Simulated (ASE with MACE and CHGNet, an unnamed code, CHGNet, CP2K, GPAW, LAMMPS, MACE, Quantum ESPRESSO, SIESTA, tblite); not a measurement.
**Machine-learned potentials on free surface of ionic liquid ethylammonium methanesulfonate at 400 K (95 atoms): settings against a plane-wave reference**

How do the settings of machine-learned potentials change the result for free surface of ionic liquid ethylammonium methanesulfonate at 400 K (95 atoms)? A plane-wave run serves as the yardstick.

Method: the method is named at each step, in ASE with MACE and CHGNet.

**1. The structure**

The cell holds 95 atoms: 15 C, 5 N, 55 H, 5 S and 15 O. Cell: a = 8.964 Å, b = 8.964 Å, c = 21.783 Å, α = 90.0°, β = 90.0°, γ = 90.0°. 5 ethylammonium, 5 methanesulfonate placed at random, at 1.24 g/cm³, as a film with 10 Å of vacuum; overlaps pushed apart, then 10 ps at 440 K with MMFF94 bonds, angles, torsions, charges and radii (Halgren, J. Comput. Chem. 17, 490 (1996)) in harmonic and 12-6 forms; charges of ions scaled by 0.8. Snapshot after 30 ps at 400 K and fixed volume. Vacuum lies along c.

The yardstick, on the same geometry:

| Item | Value |
| --- | --- |
| method | Kohn-Sham DFT, PBE, PAW, plane waves (unnamed code); cutoff 420 eV, Γ point, fermi-dirac smearing of 0.05 eV; PAW set soft_2 |
| r.m.s. force component | 1.199 eV/Å |
| longest force | 6.798 eV/Å |
| gap (highest filled to lowest empty level) | 4.432 eV |
| SCF cycles | 9 |
| time | 14 s on 4 threads of Arm Neoverse V2, shared host |
| CPU time | 54 s |

**2. MACE MP-0b2 small potential**

Method: machine-learned interatomic potential MACE MP-0b2 small, trained on PBE(+U) plane-wave data.

Contents of run.py:

```python
import numpy as np
from ase.io import read
import mlip  # loads the published weights by name

atoms = read("structure.xyz")
atoms.calc = mlip.calc("mace-mp-0b2-small")
energy = atoms.get_potential_energy()
forces = atoms.get_forces()
print(f"energy {energy:.6f} eV")
print("forces (eV/A)")
for i, (a, f) in enumerate(zip(atoms, forces)):
    print(f"{i:4d} {a.symbol:2s} {f[0]:10.5f} {f[1]:10.5f} {f[2]:10.5f}")
```

Contents of structure.xyz:

```xyz
95
Lattice="8.96413 0.00000 0.00000 0.00000 8.96413 0.00000 0.00000 0.00000 21.78341" Properties=species:S:1:pos:R:3 pbc="T T T"
C 8.38406 0.03828 19.27614
C 7.30514 8.79928 20.34331
N 7.75155 0.41136 21.63899
H 0.27081 8.48204 19.63208
H 8.01797 8.54040 18.38346
H 8.66078 1.14158 19.19358
H 7.10111 7.76957 20.64239
H 6.31702 0.26606 20.12787
H 8.74854 0.27690 0.04945
H 7.22097 0.05378 0.65023
H 7.59647 1.41302 21.57952
C 4.22479 4.39879 0.14007
C 3.73804 3.09442 0.76569
N 2.40965 3.23847 1.30548
H 5.10319 4.19745 21.30875
H 3.38790 4.73898 21.32857
H 4.40578 5.13842 1.00552
H 4.32062 2.90554 1.66273
H 3.77829 2.31095 21.71414
H 1.77454 3.84131 0.71733
H 2.34331 3.69878 2.24434
H 1.86606 2.37173 1.34447
C 5.53347 2.95745 8.65498
C 5.69536 2.43018 7.26520
N 4.93036 3.33448 6.33069
H 5.87070 3.96833 8.69572
H 4.50905 2.96031 9.10525
H 6.15540 2.31848 9.24118
H 5.42724 1.45291 7.27653
H 6.77912 2.53515 6.97461
H 3.89339 3.15008 6.42022
H 5.10937 3.19580 5.28705
H 5.10821 4.33909 6.61497
C 6.13415 6.62853 2.50988
C 5.28202 6.05742 3.61779
N 4.48162 7.24642 4.20703
H 6.98126 7.24338 2.76780
H 6.66384 5.86649 2.04590
H 5.60339 7.12290 1.69562
H 5.88244 5.72216 4.49610
H 4.58838 5.29457 3.27993
H 3.95372 6.98503 5.12368
H 3.83979 7.66612 3.50234
H 5.21632 7.94589 4.52049
C 1.94934 0.10506 6.89184
C 1.26547 0.51499 5.51403
N 0.59396 8.28976 5.02914
H 2.64971 8.26439 6.67879
H 2.45124 0.84810 7.41703
H 1.16767 8.66840 7.55993
H 1.95248 0.86181 4.87665
H 0.46703 1.29917 5.64299
H 0.16682 8.58531 4.13798
H 8.71502 8.10286 5.57220
H 1.15700 7.38098 4.91957
C 1.42799 7.05065 0.61516
[... 35 atom lines left out ...]
O 4.77026 7.54511 7.41507
H 6.41984 7.08955 9.80057
H 7.89847 7.22634 8.85605
H 6.74389 8.54470 9.00395
```

Launch:

```console
> OMP_NUM_THREADS=1 python run.py > output.txt
```

Log:

```text
energy -503.315577 eV
forces (eV/A)
   0 C    -1.03499    1.52233    1.08869
   1 C    -0.21658   -0.25315    0.46676
   2 N    -0.51945   -0.21381   -0.12523
   3 H     1.34153   -0.67707    0.15249
   4 H    -0.03905   -0.02585   -1.04944
   5 H    -0.47082   -1.24584   -0.23560
   6 H     0.12101   -0.59036   -0.76870
   7 H     0.15441    0.17633   -0.21756
   8 H     0.51466    0.03835   -0.01255
   9 H    -0.18963    0.00539    0.44599
  10 H     0.04588    1.03915    0.01726
  11 C    -0.36711    0.36521    1.62930
  12 C     1.29222   -0.31989   -1.08281
  13 N    -2.61347    1.40278   -0.24851
  14 H     0.18295    0.36262    0.13643
  15 H    -0.10992    0.60089   -0.62240
  16 H     0.03989   -0.76880   -1.43786
  17 H     0.80268   -0.85919   -0.15435
  18 H    -0.19760    0.46923    1.45679
  19 H     0.28316   -0.29186   -0.36514
  20 H     0.41710   -0.30871    0.13983
  21 H     0.23929   -0.84228   -0.01238
  22 C    -1.07461   -0.03673    0.42877
  23 C     1.76385    3.87060   -0.41753
[...]
87 C    -0.88921    0.87735   -0.51929
  88 S     0.23794    2.40054    2.13438
  89 O     0.87831    0.53663   -1.12113
  90 O     0.20965   -2.63403   -0.24394
  91 O    -1.21050    0.27527   -0.25835
  92 H    -0.53522   -0.87921    0.31387
  93 H     1.38727   -0.36813   -0.02503
  94 H     0.12564    0.04931   -0.40168
```

Banners, paths, timers and routine set-up lines are dropped from the logs unmarked, and long logs keep their key lines alone; longer cuts are marked.

Numbers from this run, and their distance from the reference:

```yaml
r_m_s_force_component: 1.131 eV/Å
r_m_s_difference_of_force_components: 122.9 meV/Å
longest_difference_of_force_vectors: 869 meV/Å
force_difference_over_r_m_s_force: 10.25 %
slope_of_forces_against_the_reference_s: 0.9399
correlation_of_force_components: 0.9961
```

Length of the force difference by element (eV/Å):

```
element  atoms   mean  most
      C     15   0.14  0.30
      H     55  0.067  0.20
      N      5   0.18  0.30
      O     15   0.32  0.59
      S      5   0.50  0.87
```

The surroundings of S73, which bears the longest force, nearest first, numbered as they follow in the input and with coordinates relative to it.

```
atom      x      y      z  distance (Å)  bonds     Fx     Fy  Fz (eV/Å)
 S73   0.00   0.00   0.00          0.00      4  -3.89  -4.18       1.67
 O76   0.35   1.35   0.24          1.42      1   1.59   2.93       0.64
 O75   0.11  -0.43  -1.37          1.44      1   0.55  -0.02      -1.48
 O74   0.44  -1.05   0.95          1.48      1   0.70   0.76      -0.11
 C72  -1.82  -0.01   0.35          1.85      4   0.29  -2.01      -0.42
 H77  -2.16   0.68  -0.37          2.30      1  -0.79   1.19      -0.51
 H79  -2.03   0.24   1.39          2.47      1   0.09   0.39       0.10
 H78  -2.37  -0.99   0.11          2.57      1   1.19   0.97       0.27
 H31   2.06  -1.45   1.31          2.84      1   0.21   0.45      -0.04
 H55  -0.67   2.78  -0.19          2.87      1  -0.34   1.16       0.30
```

Atoms are counted from 1 here, from 0 in the log.

Forces lie 10 % from the reference's.

**3. CHGNet r2SCAN potential**

Method: machine-learned interatomic potential CHGNet r2SCAN, trained on r2SCAN plane-wave data.

run.py: that of step 2 with these lines changed.

```diff
@@ -5,3 +5,3 @@
 atoms = read("structure.xyz")
-atoms.calc = mlip.calc("mace-mp-0b2-small")
+atoms.calc = mlip.calc("chgnet-r2scan")
 energy = atoms.get_potential_energy()
```

structure.xyz is that of step 2.

Log:

```text
CHGNet vr2scan initialized with 412,525 parameters
CHGNet will run on cpu
energy -560.951416 eV
forces (eV/A)
   0 C    -0.98438    1.37948    1.07705
   1 C    -0.27723   -0.18102    0.43252
   2 N    -0.17268   -0.14778   -0.20073
   3 H     1.04026   -0.46493    0.07331
   4 H    -0.02174   -0.04135   -0.76812
   5 H    -0.36309   -1.23453   -0.15398
   6 H     0.23139   -0.39229   -0.63908
   7 H     0.28820    0.14188   -0.21931
   8 H     0.26260    0.09012   -0.01178
   9 H    -0.13794    0.04244    0.28331
  10 H     0.02801    0.84148    0.11171
  11 C    -0.17552    0.37385    1.52768
  12 C     1.20190   -0.20223   -1.10704
  13 N    -2.40574    1.12398   -0.22204
  14 H    -0.01036    0.31635    0.15364
  15 H     0.10978    0.44698   -0.35752
  16 H    -0.06566   -0.82441   -1.48726
  17 H     0.56209   -0.71597   -0.25438
  18 H    -0.16861    0.52658    1.44255
  19 H     0.43682   -0.43626    0.04036
  20 H     0.22982   -0.21025    0.05173
  21 H     0.20674   -0.50054   -0.01813
  22 C    -0.83129   -0.09333    0.28800
  23 C     1.70307    3.72517   -0.26010
[...]
87 C    -0.70547    0.82345   -0.62506
  88 S     0.33783    1.61379    1.86475
  89 O     0.48085    0.29509   -0.78688
  90 O     0.01546   -1.75295   -0.31982
  91 O    -0.72852    0.14379   -0.34203
  92 H    -0.54627   -0.71222    0.23757
  93 H     1.11144   -0.31075   -0.13923
  94 H     0.04753   -0.03356   -0.33106
```

Against the reference:

- r.m.s. force component: 0.9542 eV/Å
- r.m.s. difference of force components: 344.5 meV/Å
- longest difference of force vectors: 2373 meV/Å
- force difference over r.m.s. force: 28.73 %
- slope of forces against the reference's: 0.7754
- correlation of force components: 0.9743

Against the first run (10 %), the force difference from the reference is 29 %; this potential was trained at another functional than the reference's, which explains only part of so large a difference.

**4. CHGNet 0.3.0 potential**

Method: machine-learned interatomic potential CHGNet 0.3.0, trained on PBE(+U) plane-wave data.

run.py: that of step 3 with these lines changed.

```diff
@@ -5,3 +5,3 @@
 atoms = read("structure.xyz")
-atoms.calc = mlip.calc("chgnet-r2scan")
+atoms.calc = mlip.calc("chgnet-0.3.0")
 energy = atoms.get_potential_energy()
```

structure.xyz is that of step 3.

Log:

```text
CHGNet v0.3.0 initialized with 412,525 parameters
CHGNet will run on cpu
energy -515.318481 eV
forces (eV/A)
   0 C    -1.04057    1.54042    1.16152
   1 C    -0.31875   -0.36540    0.56086
   2 N    -0.32542   -0.05236   -0.36462
   3 H     1.28840   -0.63544    0.14466
   4 H    -0.05644   -0.09819   -1.05459
   5 H    -0.39552   -1.17365   -0.22020
   6 H     0.17662   -0.63781   -0.75674
   7 H     0.15523    0.24498   -0.24548
   8 H     0.57867    0.06187    0.05536
   9 H    -0.28301    0.01059    0.44759
  10 H     0.04775    1.13428    0.09618
  11 C    -0.22477    0.22170    1.67038
  12 C     1.24151   -0.21131   -1.08608
  13 N    -2.46907    1.24153   -0.38804
  14 H     0.22400    0.30519    0.07198
  15 H    -0.08755    0.55325   -0.54497
  16 H    -0.00786   -0.69714   -1.42102
  17 H     0.80669   -0.80392   -0.26632
  18 H    -0.14851    0.55266    1.46891
  19 H     0.25790   -0.23216   -0.29535
  20 H     0.29188   -0.15730    0.33507
  21 H     0.13147   -0.90945    0.03918
  22 C    -0.94849   -0.07891    0.32351
  23 C     1.74823    3.91611   -0.45785
[...]
87 C    -0.84219    0.81412   -0.50360
  88 S     0.27632    2.13206    1.89475
  89 O     0.76612    0.53287   -1.08721
  90 O     0.10249   -2.52821   -0.23615
  91 O    -1.18147    0.28748   -0.30022
  92 H    -0.54523   -0.78319    0.32175
  93 H     1.32544   -0.36228   -0.10397
  94 H     0.09851    0.03821   -0.32368
```

Against the reference:

- r.m.s. force component: 1.091 eV/Å
- r.m.s. difference of force components: 184.9 meV/Å
- longest difference of force vectors: 1375 meV/Å
- force difference over r.m.s. force: 15.42 %
- slope of forces against the reference's: 0.9021
- correlation of force components: 0.9914

Against the first run (10 %), the force difference from the reference is 15 %.

The difference per atom is largest on S (0.95 eV/Å on average, against 0.34 on O).

**5. All runs compared**

Differences are against the plane-wave reference, forces as r.m.s. over components; share is that over the reference's r.m.s. force, slope the least-squares factor from reference forces to these. Total energies of different programs have different zeros and aren't compared.

```
                        run  Δ force, r.m.s. (meV/Å)  share (%)  slope  cores  CPU time  memory (GiB)
                  reference                        -          -      -      4      54 s           1.6
MACE MP-0b2 small potential                      123       10.3  0.940      1         -             -
    CHGNet r2SCAN potential                      344       28.7  0.775      1         -             -
     CHGNet 0.3.0 potential                      185       15.4  0.902      1         -             -
```

CPU time is summed over cores on a shared host, where runs went side by side, so it is rough. Memory under MPI is the largest rank's times the ranks.

**6. Summary of results**

| Property | Result |
| --- | --- |
| nearest in forces | MACE MP-0b2 small potential, 10 % |

What this shows: Machine-learned potentials differ by 10 % (MACE MP-0b2 small potential) to 29 % (CHGNet r2SCAN potential); they were trained on other programs' data, some at another functional. Machine-learned potentials mimic data converged in k, so the reference's own k-point error enters their differences. The network of contacts between molecules at the start is that of the classical potential that made the cell, and needn't be the one that DFT or experiment would give. The reference's PBE has no dispersion term, which matters for the binding between molecules or layers. The electronic-structure runs sample only Γ, in a cell whose shortest periodic width is 9 Å.

[Also dropped from logs without a mark: logging warnings of Python, and SIESTA's first energy breakdown and zero terms.]

[Logs are printed without paths, hosts, clocks, repeated set-up lines and the standing remarks that a program may print on its own settings, such as how far it seeks lower states.]

[Hosts, paths, dates, database ids (printed as entryN), source tags and the programs' standing remarks are cut or masked in the printed files.]

[The MMFF94 radii named for the starting cell were scaled by 0.96; in molecules described by MMFF94, hydrogen bound to N, O or S took a small fixed 12-6 site in their place.]

[This study's Quantum ESPRESSO runs used version 7.5.]
